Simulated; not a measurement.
Consider TlCl, space group Pm-3m.

```cif
data_structure
_symmetry_space_group_name_H-M 'P 1'
_symmetry_Int_Tables_number 1
_cell_length_a 4.0455
_cell_length_b 4.0455
_cell_length_c 4.0455
_cell_angle_alpha 90.000
_cell_angle_beta 90.000
_cell_angle_gamma 90.000
_cell_volume 66.21
loop_
_atom_site_label
_atom_site_type_symbol
_atom_site_fract_x
_atom_site_fract_y
_atom_site_fract_z
_atom_site_occupancy
Tl1 Tl 0.00000 0.00000 0.00000 1
Cl2 Cl 0.50000 0.50000 0.50000 1
```

Level of theory: DFT RPBE, scalar-relativistic, plane waves, PAW. Run with cutoff 420 eV, 6×6×6 k-mesh, fixed occupations, search for lower states off, 2×2×2 q-mesh, PAW set soft 2. The log warns that the k-mesh is coarse for the response calculation and asks for a check on a denser one.

The database entry behind the starting cell differs from later determinations by our own check (0.1 to 0.3 % short, probably kX units), so it need not match the best structure at ambient conditions.

Question: Predict the Born charge (rows field, columns displacement).

Neutrality makes the Born charges add up to zero. The most electronegative element, Cl, alone carries negative charge. Mean Born charge (rows field, columns displacement): Tl1 1.88, Cl2 -1.88 e.

Born charge (rows field, columns displacement) (e), principal values of the symmetric part by kind of site:

```
atom  atoms with these values    low  middle   high   mean
 Tl1                        1   1.88    1.88   1.88   1.88
 Cl2                        1  -1.88   -1.88  -1.88  -1.88
```

In full for Tl1:

```
1.88 0.00 0.00
0.00 1.88 0.00
0.00 0.00 1.88
```

Wall times in the study that this comes from, which may hold more runs than are used here (RPBE, TlCl, 2 atoms, cutoff 420 eV), all on 8 threads of Arm Neoverse V1, shared host:

| run | k-mesh | q-mesh | runs | wall time |
| --- | --- | --- | --- | --- |
| SCF | 6×6×6 | – | 1 | 0.94 s |
| cell relaxation | 8×8×8 | – | 1 | 2.1 s |
| cell relaxation | 6×6×6 | – | 2 | 0.89 to 1.1 s each |
| DFPT phonons | 6×6×6 | 2×2×2 | 1 | 12 s |

[Logs are printed without paths, hosts, clocks, repeated set-up lines and the standing remarks that a program may print on its own settings, such as how far it seeks lower states.]

[Hosts, paths, dates, database ids (printed as entryN), source tags and the programs' standing remarks are cut or masked in the printed files.]

[A step with changed settings may run another functional than the one named; its input shows which.]
